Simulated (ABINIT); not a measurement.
## A GW run on P2Ru (Pnnm) in ABINIT, with inputs changed

Aim: change inputs of a GW run on P2Ru (Pnnm) and see what moves.

Main program and level: ABINIT 10.8.3; LDA and many-body steps on it, plane waves.

## Step 1: The structure

It takes space group Pnnm (No. 58, orthorhombic). The conventional cell has a = 5.117 Å, b = 5.891 Å, c = 2.871 Å, α = 90.00°, β = 90.00°, γ = 90.00°. P has 1 P at 2.23 Å and 3 Ru at 2.35 to 2.37 Å nearest. Nearest to Ru lie 6 P at 2.35 to 2.37 Å. Farther neighbours are not listed.

The cell and positions come from the Crystallography Open Database and are kept as given unless a step says otherwise.

## Step 2: Screening, 2×2×4 mesh, 79 bands, screening to 108.8 eV

This step: ABINIT 10.8.3; RPA screening on LDA, plane waves, norm-conserving pseudopotentials.

The RPA dielectric matrix is built and inverted for each q.

Contents of run.abi:

```
acell 3*1.0 Angstrom
rprim 
  5.116900000000 0.000000000000 0.000000000000
  0.000000000000 5.891500000000 0.000000000000
  0.000000000000 0.000000000000 2.870900000000
ntypat 2
znucl 15 44
natom 6
typat 1 1 1 1 2 2
xred 
  0.161700000000 0.372700000000 0.000000000000
  0.838300000000 0.627300000000 0.000000000000
  0.661700000000 0.127300000000 0.500000000000
  0.338300000000 0.872700000000 0.500000000000
  0.000000000000 -0.000000000000 0.000000000000
  0.500000000000 0.500000000000 0.500000000000
pp_dirpath "pseudos"
pseudos "P.upf, Ru.upf"
ecut 40
ngkpt 2 2 4
nshiftk 1
shiftk 0 0 0
kptopt 1
chksymbreak 0
istwfk *1
occopt 1
irdwfk 1
optdriver 3
nband 79
ecuteps 4
inclvkb 2
awtr 1
symchi 1
indata_prefix "in"
outdata_prefix "out"
tmpdata_prefix "tmp"
```

Started as:

```
$ OMP_NUM_THREADS=1 mpirun -n 8 abinit run.abi > log
```

The program printed:

```text
.Version 10.8.3 of ABINIT. v10.8.2 released Aug 2026.

 Symmetries : space group Pn n m (# 58); Bravais oP (primitive ortho.)
[... echo of the input left out ...]
== DATASET  1 ==================================================================
-   mpi_nproc: 8, omp_nthreads: 1 (-1 if OMP is not activated)

--- !DatasetInfo
iteration_state: {dtset: 1, }
dimensions: {natom: 6, nkpt: 12, mband: 79, nsppol: 1, nspinor: 1, nspden: 1, mpw: 7104, }
cutoff_energies: {ecut:  40.0, pawecutdg:  -1.0, }
electrons: {nelect:   5.20000000E+01, charge:   0.00000000E+00, occopt:   1.00000000E+00, tsmear:   1.00000000E-02, }

 SCREENING: Calculation of the susceptibility and dielectric matrices

 Based on a program developped by R.W. Godby, V. Olevano, G. Onida, and L. Reining.
 Incorporated in ABINIT by V. Olevano, G.-M. Rignanese, and M. Torrent.
.Using double precision arithmetic ; gwpc =  8

[... cell and pseudopotentials left out ...]
--------------------------------------------------------------------------------

 ==== K-mesh for the wavefunctions ====
 Number of points in the irreducible wedge :    12
[... list of points left out ...]
 Together with  8 symmetry operations and time-reversal symmetry
 yields    16 points in the full Brillouin Zone.

 ==== Q-mesh for the screening function ====
 Number of points in the irreducible wedge :    12
[... list of points left out ...]
 Together with  8 symmetry operations and time-reversal symmetry
 yields    16 points in the full Brillouin Zone.

 setmesh: FFT mesh size selected  =    48x   50x   30
          total number of points  =        72000

 vcoul_init : cutoff-mode = AUXILIARY_FUNCTION
 q-points for optical limit:   1
     1)      0.000010    0.000020    0.000030

- screening: taking advantage of time-reversal symmetry
- Maximum band index for partially occupied states nbvw = 26
- Remaining bands to be divided among processors   nbcw = 53
- Number of bands treated by each node ~6

 Number of electrons calculated from density =   52.0000; Expected =   52.0000
 average of density, n =  0.089034
 r_s =    1.3893
 omega_plasma =   28.7828 [eV]

 calculating chi0 at frequencies [eV] :
  1    0.000000E+00    0.000000E+00
  2    0.000000E+00    2.878283E+01

--------------------------------------------------------------------------------
  q-point number  1        q = ( 0.000000, 0.000000, 0.000000) [r.l.u.]
--------------------------------------------------------------------------------
[... chi0 elements left out ...]
 For q-point:  0.000010 0.000020 0.000030
  dielectric constant =  15.9877
  dielectric constant without local fields =  16.8450

  Average fulfillment of the sum rule on Im[epsilon] for q-point    1 :     48.07  [%]
[... wings left out ...]
  q-point number  2        q = ( 0.500000, 0.000000, 0.000000) [r.l.u.]
--------------------------------------------------------------------------------
[... chi0 elements left out ...]
  Average fulfillment of the sum rule on Im[epsilon] for q-point    2 :     58.11  [%]

 [... 10 further q-points ...]
```

It took 55 s on 8 MPI ranks of Intel Xeon 6975P-C (Granite Rapids), shared host; peak memory 4.5 GiB.

This step gave:

| Item | Value |
| --- | --- |
| ε∞ with local fields, on this mesh, along the program's q direction | 15.99 |
| the same without local fields | 16.84 |
| plasma frequency | 28.78 eV |
| plane waves in the screening matrix | 211 |

Local fields lower ε∞ by 5 %. On a Γ-centred mesh this coarse the value itself is usually too large, while a short band sum pulls it down.

## Step 3: Base

The self-energy is evaluated for the states that the input lists, and the levels follow from it, in one-shot runs by the linearised quasiparticle equation.

This step: G0W0 on LDA, plane waves, norm-conserving pseudopotentials.

run.abi, as its differences from that of step 2:

```diff
@@ -27,8 +27,19 @@
 irdwfk 1
-optdriver 3
+optdriver 4
 nband 79
+gwcalctyp 0
+ecutsigx 40
+symsigma 1
+nkptgw 3
+kptgw 
+  0.0000000000 0.5000000000 0.5000000000
+  0.0000000000 0.0000000000 0.2500000000
+  0.0000000000 0.0000000000 0.0000000000
+bdgw 
+  25 28
+  25 28
+  25 28
 ecuteps 4
-inclvkb 2
-awtr 1
-symchi 1
+irdscr 1
+ppmodel 1
 indata_prefix "in"
```

The program printed:

```text
.Version 10.8.3 of ABINIT. v10.8.2 released Aug 2026.

 Symmetries : space group Pn n m (# 58); Bravais oP (primitive ortho.)
[... echo of the input left out ...]
== DATASET  1 ==================================================================
-   mpi_nproc: 8, omp_nthreads: 1 (-1 if OMP is not activated)

--- !DatasetInfo
iteration_state: {dtset: 1, }
dimensions: {natom: 6, nkpt: 12, mband: 79, nsppol: 1, nspinor: 1, nspden: 1, mpw: 7104, }
cutoff_energies: {ecut:  40.0, pawecutdg:  -1.0, }
electrons: {nelect:   5.20000000E+01, charge:   0.00000000E+00, occopt:   1.00000000E+00, tsmear:   1.00000000E-02, }

 SIGMA: Calculation of the GW corrections

 Based on a program developped by R.W. Godby, V. Olevano, G. Onida, and L. Reining.
 Incorporated in ABINIT by V. Olevano, G.-M. Rignanese, and M. Torrent.
.Using double precision arithmetic ; gwpc =  8

[... cell and pseudopotentials left out ...]
--------------------------------------------------------------------------------

 ==== K-mesh for the wavefunctions ====
 Number of points in the irreducible wedge :    12
[... list of points left out ...]
 Together with  8 symmetry operations and time-reversal symmetry
 yields    16 points in the full Brillouin Zone.

 ==== Q-mesh for screening function ====
 Number of points in the irreducible wedge :    12
[... list of points left out ...]
 Together with  8 symmetry operations and time-reversal symmetry
 yields    16 points in the full Brillouin Zone.

 vcoul_init : cutoff-mode = AUXILIARY_FUNCTION
 q-points for optical limit:   1
     1)      0.000010    0.000020    0.000030
 setmesh: FFT mesh size selected  =    60x   64x   32
          total number of points  =       122880

 Number of electrons calculated from density =   52.0000; Expected =   52.0000
 average of density, n =  0.089034
 r_s =    1.3893
 omega_plasma =   28.7828 [eV]

 === KS Band Gaps ===
  >>>> For spin  1
   Minimum direct gap =   1.3356 [eV], located at k-point      :   0.0000  0.5000  0.5000
   Fundamental gap    =   0.4606 [eV], Top of valence bands at :   0.0000  0.5000  0.5000
                                       Bottom of conduction at :   0.0000  0.0000  0.2500
 SIGMA fundamental parameters:
 PLASMON POLE MODEL  1
 number of plane-waves for SigmaX                 7043
 number of plane-waves for SigmaC and W            211
 number of plane-waves for wavefunctions          7043
 number of bands                                    79
 number of independent spin polarizations            1
 number of spinorial components                      1
 number of k-points in IBZ                          12
 number of q-points in IBZ                          12
 number of symmetry operations                       8
 number of k-points in BZ                           16
 number of q-points in BZ                           16
 number of frequencies for dSigma/dE                 9
 frequency step for dSigma/dE [eV]                0.25
 number of omega for Sigma on real axis              0
 max omega for Sigma on real axis  [eV]           0.00
 zcut for avoiding poles [eV]                     0.10

 EPSILON^-1 parameters (SCR file):
 dimension of the eps^-1 matrix on file            211
 dimension of the eps^-1 matrix used               211
 number of plane-waves for wavefunctions          7043
 number of bands                                    79
 number of q-points in IBZ                          12
 number of frequencies                               2
 number of real frequencies                          1
 number of imag frequencies                          1

 matrix elements of self-energy operator (all in [eV])

 Perturbative Calculation

--- !SelfEnergy_ee
iteration_state: {dtset: 1, }
kpoint     : [   0.000,    0.500,    0.500, ]
spin       : 1
KS_gap     :    1.336
QP_gap     :    2.413
Delta_QP_KS:    1.077
data: !SigmaeeData |
     Band     E0 <VxcDFT>   SigX SigC(E0)      Z dSigC/dE  Sig(E)    E-E0       E
       25  10.503 -13.257 -15.037   2.105   0.799  -0.251 -12.997   0.260  10.762
       26  10.503 -13.257 -15.037   2.105   0.799  -0.251 -12.997   0.260  10.762
       27  11.838 -19.920 -15.490  -2.706   0.775  -0.290 -18.583   1.337  13.175
       28  11.838 -19.920 -15.490  -2.706   0.775  -0.290 -18.583   1.337  13.175

--- !SelfEnergy_ee
iteration_state: {dtset: 1, }
kpoint     : [   0.000,    0.000,    0.250, ]
spin       : 1
KS_gap     :    1.342
QP_gap     :    2.034
Delta_QP_KS:    0.692
data: !SigmaeeData |
     Band     E0 <VxcDFT>   SigX SigC(E0)      Z dSigC/dE  Sig(E)    E-E0       E
       25   9.444 -16.032 -18.031   2.822   0.788  -0.269 -15.383   0.649  10.093
       26   9.621 -14.832 -17.083   2.807   0.787  -0.270 -14.394   0.438  10.059
[...]
--- !SelfEnergy_ee
iteration_state: {dtset: 1, }
kpoint     : [   0.000,    0.000,    0.000, ]
spin       : 1
KS_gap     :    1.832
QP_gap     :    1.403
Delta_QP_KS:   -0.429
data: !SigmaeeData |
     Band     E0 <VxcDFT>   SigX SigC(E0)      Z dSigC/dE  Sig(E)    E-E0       E
[...]
26  10.237 -20.756 -24.103   4.658   0.770  -0.299 -19.746   1.010  11.247
       27  12.069 -12.398  -8.683  -2.983   0.793  -0.261 -11.817   0.581  12.649
       28  13.580 -12.538  -8.022  -3.724   0.787  -0.270 -11.915   0.623  14.203

== END DATASET(S) ==============================================================
================================================================================

 -outvars: echo values of variables after computation  --------
           etotal      0.0000000000E+00
            nband          79
             nkpt          12
          spgroup          58
 [... the other variables as echoed above ...]

 Calculation completed.
```

Run time: 6.4 s. Hardware: 8 MPI ranks; peak memory 2.2 GiB; 49 s of CPU time.

This step gave:

```
G0W0 gap on the points computed              : 0.8460 eV
starting gap on the mesh                     : 0.4607 eV
k of the valence top                         : 0, 0, 0
k of the conduction bottom                   : 0, 0, 0.25
Z at the valence top                         : 0.77
Z at the conduction bottom                   : 0.782
least direct G0W0 gap on the computed points : 1.402 eV
```

The gap on the mesh goes from 0.46 eV to 0.85 eV, a correction of +0.39 eV.

## Step 4: No symmetry in the self-energy

run.abi, as its differences from that of step 3:

```diff
@@ -31,3 +31,3 @@
 ecutsigx 40
-symsigma 1
+symsigma 0
 nkptgw 3
```

The program printed:

```text
.Version 10.8.3 of ABINIT. v10.8.2 released Aug 2026.

 Symmetries : space group Pn n m (# 58); Bravais oP (primitive ortho.)
[... echo of the input left out ...]
== DATASET  1 ==================================================================
-   mpi_nproc: 8, omp_nthreads: 1 (-1 if OMP is not activated)

--- !DatasetInfo
iteration_state: {dtset: 1, }
dimensions: {natom: 6, nkpt: 12, mband: 79, nsppol: 1, nspinor: 1, nspden: 1, mpw: 7104, }
cutoff_energies: {ecut:  40.0, pawecutdg:  -1.0, }
electrons: {nelect:   5.20000000E+01, charge:   0.00000000E+00, occopt:   1.00000000E+00, tsmear:   1.00000000E-02, }

 SIGMA: Calculation of the GW corrections

 Based on a program developped by R.W. Godby, V. Olevano, G. Onida, and L. Reining.
 Incorporated in ABINIT by V. Olevano, G.-M. Rignanese, and M. Torrent.
.Using double precision arithmetic ; gwpc =  8

[... cell and pseudopotentials left out ...]
--------------------------------------------------------------------------------

 ==== K-mesh for the wavefunctions ====
 Number of points in the irreducible wedge :    12
[... list of points left out ...]
 Together with  8 symmetry operations and time-reversal symmetry
 yields    16 points in the full Brillouin Zone.

 ==== Q-mesh for screening function ====
 Number of points in the irreducible wedge :    12
[... list of points left out ...]
 Together with  8 symmetry operations and time-reversal symmetry
 yields    16 points in the full Brillouin Zone.

 vcoul_init : cutoff-mode = AUXILIARY_FUNCTION
 q-points for optical limit:   1
     1)      0.000010    0.000020    0.000030
 setmesh: FFT mesh size selected  =    60x   64x   32
          total number of points  =       122880

 Number of electrons calculated from density =   52.0000; Expected =   52.0000
[...]
number of plane-waves for wavefunctions          7043
 number of bands                                    79
 number of q-points in IBZ                          12
 number of frequencies                               2
 number of real frequencies                          1
 number of imag frequencies                          1

 matrix elements of self-energy operator (all in [eV])

 Perturbative Calculation

--- !SelfEnergy_ee
iteration_state: {dtset: 1, }
kpoint     : [   0.000,    0.500,    0.500, ]
spin       : 1
KS_gap     :    1.336
QP_gap     :    2.414
Delta_QP_KS:    1.078
data: !SigmaeeData |
     Band     E0 <VxcDFT>   SigX SigC(E0)      Z dSigC/dE  Sig(E)    E-E0       E
       25  10.503 -13.257 -15.037   2.105   0.799  -0.251 -12.997   0.260  10.762
       26  10.503 -13.257 -15.037   2.105   0.799  -0.251 -12.997   0.260  10.762
       27  11.838 -19.920 -15.490  -2.705   0.775  -0.290 -18.582   1.338  13.176
[...]
--- !SelfEnergy_ee
iteration_state: {dtset: 1, }
kpoint     : [   0.000,    0.000,    0.250, ]
spin       : 1
KS_gap     :    1.342
QP_gap     :    2.034
Delta_QP_KS:    0.692
data: !SigmaeeData |
     Band     E0 <VxcDFT>   SigX SigC(E0)      Z dSigC/dE  Sig(E)    E-E0       E
[...]
--- !SelfEnergy_ee
iteration_state: {dtset: 1, }
kpoint     : [   0.000,    0.000,    0.000, ]
spin       : 1
KS_gap     :    1.832
QP_gap     :    1.403
Delta_QP_KS:   -0.429
data: !SigmaeeData |
     Band     E0 <VxcDFT>   SigX SigC(E0)      Z dSigC/dE  Sig(E)    E-E0       E
[...]
27  12.069 -12.398  -8.683  -2.983   0.793  -0.261 -11.817   0.581  12.649
       28  13.580 -12.538  -8.022  -3.724   0.787  -0.270 -11.915   0.623  14.203

== END DATASET(S) ==============================================================
================================================================================

 -outvars: echo values of variables after computation  --------
           etotal      0.0000000000E+00
            nband          79
             nkpt          12
          spgroup          58
 [... the other variables as echoed above ...]

 Calculation completed.
```

Wall time 7.3 s (8 MPI ranks); peak memory 2.2 GiB.

This step gave:

```
G0W0 gap on the points computed              : 0.8460 eV
starting gap on the mesh                     : 0.4607 eV
k of the valence top                         : 0, 0, 0
k of the conduction bottom                   : 0, 0, 0.25
Z at the valence top                         : 0.77
Z at the conduction bottom                   : 0.782
least direct G0W0 gap on the computed points : 1.402 eV
```

Against G0W0 in ABINIT (2×2×4 mesh, 79 bands, screening to 108.8 eV, Godby-Needs plasmon pole), the gap moves by +0.000 eV.

## Step 5: Smaller part of the screening matrix

run.abi, as its differences from that of step 4:

```diff
@@ -31,3 +31,3 @@
 ecutsigx 40
-symsigma 0
+symsigma 1
 nkptgw 3
@@ -41,3 +41,3 @@
   25 28
-ecuteps 4
+ecuteps 1
 irdscr 1
```

The program printed:

```text
.Version 10.8.3 of ABINIT. v10.8.2 released Aug 2026.

 Symmetries : space group Pn n m (# 58); Bravais oP (primitive ortho.)
[... echo of the input left out ...]
== DATASET  1 ==================================================================
-   mpi_nproc: 8, omp_nthreads: 1 (-1 if OMP is not activated)

--- !DatasetInfo
iteration_state: {dtset: 1, }
dimensions: {natom: 6, nkpt: 12, mband: 79, nsppol: 1, nspinor: 1, nspden: 1, mpw: 7104, }
cutoff_energies: {ecut:  40.0, pawecutdg:  -1.0, }
electrons: {nelect:   5.20000000E+01, charge:   0.00000000E+00, occopt:   1.00000000E+00, tsmear:   1.00000000E-02, }

 SIGMA: Calculation of the GW corrections

 Based on a program developped by R.W. Godby, V. Olevano, G. Onida, and L. Reining.
 Incorporated in ABINIT by V. Olevano, G.-M. Rignanese, and M. Torrent.
.Using double precision arithmetic ; gwpc =  8

[... cell and pseudopotentials left out ...]
--------------------------------------------------------------------------------

 ==== K-mesh for the wavefunctions ====
 Number of points in the irreducible wedge :    12
[... list of points left out ...]
 Together with  8 symmetry operations and time-reversal symmetry
 yields    16 points in the full Brillouin Zone.

 ==== Q-mesh for screening function ====
 Number of points in the irreducible wedge :    12
[... list of points left out ...]
 Together with  8 symmetry operations and time-reversal symmetry
 yields    16 points in the full Brillouin Zone.

 vcoul_init : cutoff-mode = AUXILIARY_FUNCTION
 q-points for optical limit:   1
     1)      0.000010    0.000020    0.000030
 setmesh: FFT mesh size selected  =    60x   64x   32
          total number of points  =       122880

 Number of electrons calculated from density =   52.0000; Expected =   52.0000
[...]
number of plane-waves for wavefunctions          7043
 number of bands                                    79
 number of q-points in IBZ                          12
 number of frequencies                               2
 number of real frequencies                          1
 number of imag frequencies                          1

 matrix elements of self-energy operator (all in [eV])

 Perturbative Calculation

--- !SelfEnergy_ee
iteration_state: {dtset: 1, }
kpoint     : [   0.000,    0.500,    0.500, ]
spin       : 1
KS_gap     :    1.336
QP_gap     :    2.220
Delta_QP_KS:    0.885
data: !SigmaeeData |
     Band     E0 <VxcDFT>   SigX SigC(E0)      Z dSigC/dE  Sig(E)    E-E0       E
       25  10.503 -13.257 -15.037   2.312   0.820  -0.220 -12.821   0.436  10.938
       26  10.503 -13.257 -15.037   2.312   0.820  -0.220 -12.821   0.436  10.938
       27  11.838 -19.920 -15.490  -2.792   0.806  -0.241 -18.600   1.320  13.159
[...]
--- !SelfEnergy_ee
iteration_state: {dtset: 1, }
kpoint     : [   0.000,    0.000,    0.250, ]
spin       : 1
KS_gap     :    1.342
QP_gap     :    2.047
Delta_QP_KS:    0.704
data: !SigmaeeData |
     Band     E0 <VxcDFT>   SigX SigC(E0)      Z dSigC/dE  Sig(E)    E-E0       E
[...]
--- !SelfEnergy_ee
iteration_state: {dtset: 1, }
kpoint     : [   0.000,    0.000,    0.000, ]
spin       : 1
KS_gap     :    1.832
QP_gap     :    2.024
Delta_QP_KS:    0.192
data: !SigmaeeData |
     Band     E0 <VxcDFT>   SigX SigC(E0)      Z dSigC/dE  Sig(E)    E-E0       E
[...]
27  12.069 -12.398  -8.683  -2.736   0.817  -0.224 -11.597   0.800  12.869
       28  13.580 -12.538  -8.022  -3.377   0.813  -0.230 -11.612   0.926  14.506

== END DATASET(S) ==============================================================
================================================================================

 -outvars: echo values of variables after computation  --------
           etotal      0.0000000000E+00
            nband          79
             nkpt          12
          spgroup          58
 [... the other variables as echoed above ...]

 Calculation completed.
```

Elapsed: 3.6 s, on 8 MPI ranks; peak memory 1.4 GiB.

This step gave:

```yaml
g0w0_gap_on_the_points_computed: 1.163 eV
starting_gap_on_the_mesh: 0.4607 eV
k_of_the_valence_top: 0, 0.5, 0.5
k_of_the_conduction_bottom: 0, 0, 0.25
z_at_the_valence_top: 0.82
z_at_the_conduction_bottom: 0.81
least_direct_g0w0_gap_on_the_computed_points: 2.024 eV
```

(Continued in part 2 of 2.)

[Paths, hosts, dates, memory and timing lines, banners, echoed tables and standing remarks are left out of the program output.]

[Logs are printed without paths, hosts, clocks, repeated set-up lines and the standing remarks that a program may print on its own settings, such as how far it seeks lower states.]

[Runs of the session that timed out or met a known fault of the program may be left out.]

[Hosts, paths, dates, database ids (printed as entryN), source tags and the programs' standing remarks are cut or masked in the printed files.]

[G0W0 gaps are taken among the corrected bands and points alone; a level outside them can change the order at an edge.]

[Where the unnamed code stands beside ABINIT at settings called matched, ABINIT's density can come from a denser mesh and the files from another edition; pairs whose starting gaps differed by over 0.03 eV were left out, so agreement reads better than it is.]
